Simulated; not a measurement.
**Al2O3 (R-3c): V_O, q = +2**

Aim: the structure, spin and electronic states of V_O in Al2O3 (R-3c) with charge +2. The model is a cell of 80 host atoms with 1 O taken out.

Calculated with an electronic-structure code; plane-wave PAW DFT, PBEsol; relaxation and single points of a defect supercell at fixed charge in a uniform background.

### 1. Set-up

The cell holds 79 atoms: 32 Al and 47 O. Its edges and angles: a = 10.124 Å, b = 10.124 Å, c = 10.124 Å, α = 55.3°, β = 55.3°, γ = 55.3°. It derives from Al2O3 (space group R-3c). Nearest the centre at fractional (0.625, 0.278, 0.472): Al41 at 1.83 Å, Al2 at 1.83 Å, Al52 at 1.94 Å, Al53 at 1.94 Å, O16 at 2.49 Å, O79 at 2.49 Å, O57 at 2.58 Å, O18 at 2.58 Å. The cell carries charge +2.

Known beforehand: the electronic dielectric constant, (3.29, 3.29, 3.26), and the static one, (9.66, 9.66, 11.75), from a response run on this crystal (DFPT, PBEsol) at that run's own cell.

The relaxed host is scaled by −1.5 % along all axes; the dielectric constants are those of the unstrained host.

The cell's shortest repeat is 9.4 Å.

### 2. Relaxation, PBEsol

Each atom starts 0.05 Å or so off its site in a random direction: a symmetric start keeps its symmetry, and would miss off-centre moves and Jahn–Teller distortions. Forces are taken at one point at (¼, ¼, ¼). The cell holds 2 electrons fewer than the neutral one, with a uniform background that keeps it neutral on the whole.

File qp2.relax/input.yaml:

```yaml
crystal:
  lattice:
    - [4.70170575, 2.71453108, 8.54511639]
    - [-4.70170575, 2.71453108, 8.54511639]
    - [0.0, -5.42906216, 8.54511639]
  atoms:
    - { symbol: Al, position: [0.3239766, 0.3239766, 0.3239766] }
    - { symbol: Al, position: [0.4260234, 0.4260234, 0.4260234] }
    - { symbol: Al, position: [0.0739766, 0.0739766, 0.0739766] }
    - { symbol: Al, position: [0.1760234, 0.1760234, 0.1760234] }
    - { symbol: O, position: [0.22208415, 0.02791585, 0.375] }
    - { symbol: O, position: [0.47208415, 0.125, 0.27791585] }
    - { symbol: O, position: [0.02791585, 0.375, 0.22208415] }
    - { symbol: O, position: [0.375, 0.22208415, 0.02791585] }
    - { symbol: O, position: [0.125, 0.27791585, 0.47208415] }
    - { symbol: O, position: [0.27791585, 0.47208415, 0.125] }
    - { symbol: Al, position: [0.3239766, 0.3239766, 0.8239766] }
    - { symbol: Al, position: [0.4260234, 0.4260234, 0.9260234] }
    - { symbol: Al, position: [0.0739766, 0.0739766, 0.5739766] }
    - { symbol: Al, position: [0.1760234, 0.1760234, 0.6760234] }
    - { symbol: O, position: [0.22208415, 0.02791585, 0.875] }
    - { symbol: O, position: [0.47208415, 0.125, 0.77791585] }
    - { symbol: O, position: [0.02791585, 0.375, 0.72208415] }
    - { symbol: O, position: [0.375, 0.22208415, 0.52791585] }
    - { symbol: O, position: [0.125, 0.27791585, 0.97208415] }
    - { symbol: O, position: [0.27791585, 0.47208415, 0.625] }
    - { symbol: Al, position: [0.3239766, 0.8239766, 0.3239766] }
    - { symbol: Al, position: [0.4260234, 0.9260234, 0.4260234] }
    - { symbol: Al, position: [0.0739766, 0.5739766, 0.0739766] }
    - { symbol: Al, position: [0.1760234, 0.6760234, 0.1760234] }
    - { symbol: O, position: [0.22208415, 0.52791585, 0.375] }
    - { symbol: O, position: [0.47208415, 0.625, 0.27791585] }
    - { symbol: O, position: [0.02791585, 0.875, 0.22208415] }
    - { symbol: O, position: [0.375, 0.72208415, 0.02791585] }
    - { symbol: O, position: [0.125, 0.77791585, 0.47208415] }
    - { symbol: O, position: [0.27791585, 0.97208415, 0.125] }
    - { symbol: Al, position: [0.3239766, 0.8239766, 0.8239766] }
    - { symbol: Al, position: [0.4260234, 0.9260234, 0.9260234] }
    - { symbol: Al, position: [0.0739766, 0.5739766, 0.5739766] }
    - { symbol: Al, position: [0.1760234, 0.6760234, 0.6760234] }
    - { symbol: O, position: [0.22208415, 0.52791585, 0.875] }
    - { symbol: O, position: [0.47208415, 0.625, 0.77791585] }
    - { symbol: O, position: [0.02791585, 0.875, 0.72208415] }
    - { symbol: O, position: [0.375, 0.72208415, 0.52791585] }
    - { symbol: O, position: [0.125, 0.77791585, 0.97208415] }
    - { symbol: O, position: [0.27791585, 0.97208415, 0.625] }
    - { symbol: Al, position: [0.8239766, 0.3239766, 0.3239766] }
    - { symbol: Al, position: [0.9260234, 0.4260234, 0.4260234] }
    - { symbol: Al, position: [0.5739766, 0.0739766, 0.0739766] }
    - { symbol: Al, position: [0.6760234, 0.1760234, 0.1760234] }
    - { symbol: O, position: [0.72208415, 0.02791585, 0.375] }
    - { symbol: O, position: [0.97208415, 0.125, 0.27791585] }
    - { symbol: O, position: [0.52791585, 0.375, 0.22208415] }
    - { symbol: O, position: [0.875, 0.22208415, 0.02791585] }
    - { symbol: O, position: [0.77791585, 0.47208415, 0.125] }
    - { symbol: Al, position: [0.8239766, 0.3239766, 0.8239766] }
    - { symbol: Al, position: [0.9260234, 0.4260234, 0.9260234] }
    - { symbol: Al, position: [0.5739766, 0.0739766, 0.5739766] }
    - { symbol: Al, position: [0.6760234, 0.1760234, 0.6760234] }
    - { symbol: O, position: [0.72208415, 0.02791585, 0.875] }
    - { symbol: O, position: [0.97208415, 0.125, 0.77791585] }
    - { symbol: O, position: [0.52791585, 0.375, 0.72208415] }
    - { symbol: O, position: [0.875, 0.22208415, 0.52791585] }
    - { symbol: O, position: [0.625, 0.27791585, 0.97208415] }
    - { symbol: O, position: [0.77791585, 0.47208415, 0.625] }
    - { symbol: Al, position: [0.8239766, 0.8239766, 0.3239766] }
    - { symbol: Al, position: [0.9260234, 0.9260234, 0.4260234] }
    - { symbol: Al, position: [0.5739766, 0.5739766, 0.0739766] }
    - { symbol: Al, position: [0.6760234, 0.6760234, 0.1760234] }
    - { symbol: O, position: [0.72208415, 0.52791585, 0.375] }
    - { symbol: O, position: [0.97208415, 0.625, 0.27791585] }
    - { symbol: O, position: [0.52791585, 0.875, 0.22208415] }
    - { symbol: O, position: [0.875, 0.72208415, 0.02791585] }
    - { symbol: O, position: [0.625, 0.77791585, 0.47208415] }
    - { symbol: O, position: [0.77791585, 0.97208415, 0.125] }
    - { symbol: Al, position: [0.8239766, 0.8239766, 0.8239766] }
    - { symbol: Al, position: [0.9260234, 0.9260234, 0.9260234] }
    - { symbol: Al, position: [0.5739766, 0.5739766, 0.5739766] }
    - { symbol: Al, position: [0.6760234, 0.6760234, 0.6760234] }
    - { symbol: O, position: [0.72208415, 0.52791585, 0.875] }
    - { symbol: O, position: [0.97208415, 0.625, 0.77791585] }
    - { symbol: O, position: [0.52791585, 0.875, 0.72208415] }
    - { symbol: O, position: [0.875, 0.72208415, 0.52791585] }
    - { symbol: O, position: [0.625, 0.77791585, 0.97208415] }
    - { symbol: O, position: [0.77791585, 0.97208415, 0.625] }
  host:
    repeats: [2, 2, 2]
    atoms:
      - { symbol: Al, position: [0.6479532, 0.6479532, 0.6479532] }
      - { symbol: Al, position: [0.8520468, 0.8520468, 0.8520468] }
      # ... 8 more atoms of the perfect host
total_charge: 2
basis:
  ecutwfc: 420
  xc_grid: 2
hamiltonian:
  xc: pbesol
  pseudopotentials: { kind: paw, paw: { folder: soft_1 }, xc_functional: pbe }
kpoints:
  mp_grid: { grid: [1, 1, 1], shift: [0.25, 0.25, 0.25] }
scf:
  occupations: { method: fixed }
  max_iter: 60
output:
  forces: true
  charged_corrections:
    epsilon: [3.29, 3.29, 3.26]
    static_epsilon: [9.66, 9.66, 11.75]
    defect_position: [0.625, 0.277916, 0.472084]
relax:
  f_tol: 0.02
  max_steps: 80
  random_displacement: { amplitude: 0.05, seed: 179 }
checkpoint:
  write: "../qp2.relax.run"
  compress: false
  write_wavefunctions: true
  write_every: 100000
```

Launch:

```
$ dft run input.yaml --threads 4 --pin off --max-ram 7536MiB --backend cpu --events-out ev --progress --plain --runs-dir out
```

Numbers of over 12 decimals in the logs are rounded to 6 here.

Log:

```text
[... repeated set-up lines and file paths are left out, and long positions are rounded to six places ...]
Engine: dft, x86_64-unknown-linux-gnu
Pseudopotentials: kind: paw
Pseudopotential: Al, paw, valence charge 3, recommended cutoff 420 eV (normal), soft_1/Al.paw
Pseudopotential: O, paw, valence charge 6, recommended cutoff 420 eV (normal), soft_1/O.paw
Functional definition: PBEsol
  exchange = pbesol_x
  correlation = pbesol_c
Crystal: 79 atoms, lattice volume = 654.364 Å³
Basis set: ecut = 420 eV, 12761 PW (Γ), exchange–correlation on 144×144×144 points (8 copies of the dense FFT grid, shifted against one another)
Bands: 267, of which v1, the nominal top of the filled ones, is band 188 counted from 1 (187 counted from 0)
Symmetry: 1 space group operations
k-points: 1
Non-local potential: Al, projectors of the file, l = 0: 2, l = 1: 2, l = 2: 1
Non-local potential: O, projectors of the file, l = 0: 2, l = 1: 2, l = 2: 1
PAW form: soft (Blöchl's): semilocal exchange-correlation on the pseudo side does not see the compensation charge
PAW frozen core: Al, regenerated for the run's functional, and the local potential with it (the file was generated under x = pbe(κ = 0.804, μ = 0.219515), c = pbe(β = 0.066725))
PAW frozen core: O, regenerated for the run's functional, and the local potential with it (the file was generated under x = pbe(κ = 0.804, μ = 0.219515), c = pbe(β = 0.066725))
PAW one-centre angular grid: Al, 110 points (default); XC on 64 Gauss nodes
PAW one-centre angular grid: O, 110 points (default); XC on 64 Gauss nodes
Initial density: superposition of atomic densities (chi_scale 0.1, normalization cell, long waves kept (reshape's long-wave potential 0.18 eV rms))
Initial wavefunctions: pseudopotential atomic-orbital guess
Functional: x = pbesol(κ = 0.804, μ = 0.123457), c = pbesol(β = 0.046)
SCF iter   1: F=—  HF=-43316.751827 eV  |F-HF|=—  |Δ(HF+E_count)|=         —  Δρ=1.36e-1  dr2=1.17e2  ethr=3.10e-3  ⟨swp⟩=5.0  Hψ=817  notcnv=0  defer=77
preconditioner: auto → Resta (q_TF=auto, 2.488 Å⁻¹)  ε∞=3.2  [insulator: Δε(μ)=3.652 eV  Ē_g=18.805 eV  n_scr=168 (ndim 8)  ℏωp=28.1 eV  f_vac=0.000  ε∞_Penn≈3.2]
SCF iter   2: F=—  HF=-43283.794742 eV  |F-HF|=—  |Δ(HF+E_count)|=    3.30e1  Δρ=4.39e-2  dr2=6.94e0  ethr=3.10e-3  ⟨swp⟩=3.0  Hψ=470  notcnv=0  defer=77
SCF iter   3: F=—  HF=-43282.119934 eV  |F-HF|=—  |Δ(HF+E_count)|=    1.67e0  Δρ=2.23e-2  dr2=1.71e0  ethr=1.85e-3  ⟨swp⟩=2.0  Hψ=277  notcnv=0  defer=77
SCF iter   4: F=—  HF=-43281.784205 eV  |F-HF|=—  |Δ(HF+E_count)|=   3.36e-1  Δρ=2.84e-3  dr2=4.11e-2  ethr=4.54e-4  ⟨swp⟩=3.0  Hψ=336  notcnv=0  defer=77
SCF iter   5: F=—  HF=-43281.783575 eV  |F-HF|=—  |Δ(HF+E_count)|=   6.30e-4  Δρ=1.51e-3  dr2=1.19e-2  ethr=1.09e-5  ⟨swp⟩=2.0  Hψ=383  notcnv=0  defer=77
SCF iter   6: F=—  HF=-43281.782688 eV  |F-HF|=—  |Δ(HF+E_count)|=   8.88e-4  Δρ=4.02e-4  dr2=8.76e-4  ethr=3.16e-6  ⟨swp⟩=2.0  Hψ=380  notcnv=0  defer=77
SCF iter   7: F=—  HF=-43281.783416 eV  |F-HF|=—  |Δ(HF+E_count)|=   7.29e-4  Δρ=2.70e-4  dr2=3.75e-4  ethr=2.33e-7  ⟨swp⟩=2.0  Hψ=451  notcnv=0  defer=77
SCF iter   8: F=—  HF=-43281.783386 eV  |F-HF|=—  |Δ(HF+E_count)|=   3.00e-5  Δρ=4.79e-5  dr2=1.54e-5  ethr=9.98e-8  ⟨swp⟩=2.0  Hψ=372  notcnv=0  defer=76
SCF iter   9: F=-43281.783391 eV  HF=-43281.783394 eV  |F-HF|=3.31e-6  |Δ(HF+E_count)|=   8.06e-6  Δρ=2.99e-5  dr2=4.37e-6  ethr=2.66e-9  ⟨swp⟩=4.0  Hψ=750  notcnv=0
SCF 1 converged in 9 iterations: F = -43281.783391 eV  dr2 = 4.37e-6
  greatest PAW one-centre occupation: 0.860 electrons in one spin orbital (limit 2), on the O atom at site 56 (counted from 0), in its partial waves of l = 0
relax step   1: F+E_penalty+E_count = -43281.78339117 eV  Δ(F+E_penalty+E_count) = +0.000e0 eV  max|allowed force component| = 4.312e0 eV/Å  Δτ_max = 0.0000 Å  (9 SCF iters, dr2 threshold 1.00e-5 eV, accepted)
[... the SCF cycles and remarks between the steps are left out from here to the last step ...]
relax step   2: F+E_penalty+E_count = -43284.78903075 eV  Δ(F+E_penalty+E_count) = -3.006e0 eV  max|allowed force component| = 2.464e0 eV/Å  Δτ_max = 0.1362 Å  (6 SCF iters, dr2 threshold 1.00e-4 eV, accepted)
relax step   3: F+E_penalty+E_count = -43286.21679599 eV  Δ(F+E_penalty+E_count) = -1.428e0 eV  max|allowed force component| = 8.628e-1 eV/Å  Δτ_max = 0.1984 Å  (6 SCF iters, dr2 threshold 1.00e-4 eV, accepted)
relax step   4: F+E_penalty+E_count = -43286.35452590 eV  Δ(F+E_penalty+E_count) = -1.377e-1 eV  max|allowed force component| = 6.580e-2 eV/Å  Δτ_max = 0.0468 Å  (5 SCF iters, dr2 threshold 9.13e-5 eV, accepted)
SCF iter   1: F=—  HF=-43286.355474 eV  |F-HF|=—  |Δ(HF+E_count)|=         —  Δρ=3.13e-4  dr2=6.84e-4  ethr=1.56e-6  ⟨swp⟩=5.0  Hψ=523  notcnv=0  defer=77
SCF iter   2: F=—  HF=-43286.355297 eV  |F-HF|=—  |Δ(HF+E_count)|=   1.77e-4  Δρ=1.52e-4  dr2=1.61e-4  ethr=1.82e-7  ⟨swp⟩=2.0  Hψ=416  notcnv=0  defer=77
SCF iter   3: F=—  HF=-43286.355256 eV  |F-HF|=—  |Δ(HF+E_count)|=   4.12e-5  Δρ=5.37e-5  dr2=1.36e-5  ethr=4.29e-8  ⟨swp⟩=2.0  Hψ=334  notcnv=0  defer=74
SCF iter   4: F=—  HF=-43286.355716 eV  |F-HF|=—  |Δ(HF+E_count)|=   4.61e-4  Δρ=1.51e-5  dr2=1.62e-6  ethr=3.62e-9  ⟨swp⟩=2.0  Hψ=369  notcnv=0  defer=74
SCF iter   5: F=—  HF=-43286.355716 eV  |F-HF|=—  |Δ(HF+E_count)|=   3.18e-8  Δρ=4.82e-6  dr2=1.56e-7  ethr=4.32e-10  ⟨swp⟩=2.0  Hψ=321  notcnv=0  defer=74
SCF iter   6: F=-43286.355716 eV  HF=-43286.355716 eV  |F-HF|=8.33e-9  |Δ(HF+E_count)|=   1.18e-9  Δρ=2.21e-6  dr2=2.76e-8  ethr=2.66e-11  ⟨swp⟩=4.0  Hψ=726  notcnv=0
SCF 5 converged in 6 iterations: F = -43286.355716 eV  dr2 = 2.76e-8
relax step   5: F+E_penalty+E_count = -43286.35571643 eV  Δ(F+E_penalty+E_count) = -1.191e-3 eV  max|allowed force component| = 4.947e-3 eV/Å  Δτ_max = 0.0054 Å  (6 SCF iters, accepted)
NSCF: frozen V_eff on 1 k-points
the band table was solved once a step of the walk had ended and its energy, with any forces and stress, was formed, with the checks that follow a solve (1396 applications of the Hamiltonian). They found nothing against the state; [...]
SCF converged after 6 iterations
Free energy (F): -43286.355716 eV
Harris-Foulkes:  -43286.355716 eV  (|F-HF|=8.33e-9)
Internal energy: -43286.355716 eV  (E = F + TS)
E sigma→0 (E₀):  -43286.355716 eV
Fermi energy:    7.927960 eV
--- Per-component energies (eV) ---
  E_band       = 567.218668
  E_kinetic    = 8962.491546
  E_local      = -15486.903093  (includes V_loc(G=0)·N_el)
  E_nonlocal   = 2788.321374
  E_hartree    = 5910.914866
  E_xc         = -4608.374678
  E_vxc        = -5321.667051  (∫ρ·V_xc dr)
  E_paw        = -22034.520637  (= ΣΔE_a)
  E_vpaw       = -2196.893422  (= ΣTr[D̂ρ^β])
  E_aug_tail   = 0.037367  (compensation charges beyond the density's cutoff)
  E_ewald      = -18820.593442
  E_core_change = 2.270982  (= ΣΔE_core)
  E_smearing   = -0.000000  (= −TS)
  E_closure    = 0.000000  (closes the sum)
  E_deformation_potential = 38.537009  (in the stress; not in F)
  Σ components = -43286.355716   (vs F -43286.355716, Δ=0.00e0)
--- Forces (eV/Å), atoms counted from 1 ---
  atom   1  Al    -0.00068948     0.00051732     0.00138877
  atom   2  Al     0.00043780    -0.00162395     0.00147697
  [... 13 atoms left out ...]
  atom  16  O     -0.00412604    -0.00029594     0.00293904
  [... 1 atom left out ...]
  atom  18  O      0.00151930     0.00013226     0.00030925
  [... 22 atoms left out ...]
  atom  41  Al     0.00131979    -0.00006906    -0.00201867
  [... 10 atoms left out ...]
  atom  52  Al     0.00137805     0.00166377     0.00047836
  atom  53  Al    -0.00295293     0.00201923    -0.00046379
  [... 2 atoms left out ...]
  atom  56  O     -0.00102727    -0.00142630     0.00050467
  atom  57  O     -0.00080286    -0.00170595     0.00153035
  [... 6 atoms left out ...]
  atom  64  O     -0.00362843    -0.00112663     0.00251846
  [... 14 atoms left out ...]
  atom  79  O      0.00291234     0.00310799    -0.00188777
  max |Σ_I F_I| component: 1.69e-5 eV/Å
--- Charged-cell corrections in eV (Makov–Payne, q = +2.000 e, ε = [9.660, 9.660, 11.750]) ---
  F (periodic)     = -43286.355716  (uncorrected; the corrections below are reported, never added to it)
  E_corr1          = +0.929136  (monopole, q²α_M/2ε̄L, of the cell on which ε is isotropic)
  F Makov-Payne    = -43285.426581  (F + E_corr1; no measured alignment; for a localised charge, not one spread in a band: unchecked)
  no potential alignment in this run, which stands beside a crystal: run the host's input off dft write-host-input, and read the two finished runs by dft place-levels (neither reads a slab, a wire or a sheet, whose cell leaves a vacuum)
--- Band table (eV) ---
  k-point 0: bands = ["-11.3733", "-10.8405", "-10.4549", "-10.3866", [... 259 left out ...] "21.2435", "21.2787", "21.3204", "21.3995"]
--- Relaxed structure (5 steps of the walk, 5 accepted, 0 SCFs on fresh bases) ---
  F+E_penalty+E_count = -43286.35571643 eV   max|allowed force component| = 4.947e-3 eV/Å
  atoms:
    - { symbol: Al, position: [0.321786, 0.322428, 0.320921] }
    - { symbol: Al, position: [0.398361, 0.445058, 0.418398] }
    [... 13 atoms left out ...]
    - { symbol: O, position: [0.478248, 0.130691, 0.763942] }
    [... 1 atom left out ...]
    - { symbol: O, position: [0.379613, 0.225516, 0.526349] }
    [... 22 atoms left out ...]
    - { symbol: Al, position: [0.851623, 0.331284, 0.304633] }
    [... 10 atoms left out ...]
    - { symbol: Al, position: [0.568107, 0.056419, 0.583295] }
    - { symbol: Al, position: [0.681870, 0.166375, 0.693269] }
    [... 2 atoms left out ...]
    - { symbol: O, position: [0.532179, 0.373036, 0.711407] }
    - { symbol: O, position: [0.870366, 0.223324, 0.524157] }
    [... 6 atoms left out ...]
    - { symbol: O, position: [0.721900, 0.521623, 0.374158] }
    [... 14 atoms left out ...]
    - { symbol: O, position: [0.771720, 0.985742, 0.618990] }
```

Run time: 18 s. Hardware: 4 threads of Intel Xeon 6975P-C (Granite Rapids), shared host; peak memory 1.4 GiB; 66 s of CPU time.

Relaxation path:

```csv
step,energy less that of the first step (eV),largest force component (eV/Å)
1,0.0000,4.3121
2,-3.0056,2.4642
3,-4.4334,0.8628
4,-4.5711,0.0658
5,-4.5723,0.0049
```

The atoms that moved most (Å, from the sites as typed, ahead of the random displacement, the mean shift of all atoms taken out):

```csv
atom,dx,dy,dz,length
Al41,0.097,0.196,0.136,0.258
Al2,-0.218,0.014,-0.136,0.258
Al52,0.056,-0.118,-0.118,0.176
Al53,0.074,-0.107,0.118,0.176
O79,-0.092,0.049,0.015,0.106
O16,0.003,0.105,-0.015,0.106
O7,0.069,0.042,0.067,0.105
O25,-0.071,-0.039,-0.067,0.105
```

The largest force component ends at 0.0049 eV/Å, within the tolerance of 0.02 eV/Å. The energy fell by 4.57 eV, counted from the randomly displaced start.

The atoms nearest to the centre after the run:

```csv
atom,distance (Å)
Al41,2.092
Al2,2.093
Al53,2.115
Al52,2.118
O16,2.383
O79,2.383
O57,2.520
O18,2.524
```

(Continued in part 2 of 2.)

[Logs are printed without paths, hosts, clocks, repeated set-up lines and the standing remarks that a program may print on its own settings, such as how far it seeks lower states.]

[Hosts, paths, dates, database ids (printed as entryN), source tags and the programs' standing remarks are cut or masked in the printed files.]

[A defect's name tells the site on which it was built; relaxed atoms can leave that site.]

[For some hosts the program warned that the k-mesh of the response run may be too coarse for force constants and the static dielectric constant; such warnings are not shown here.]
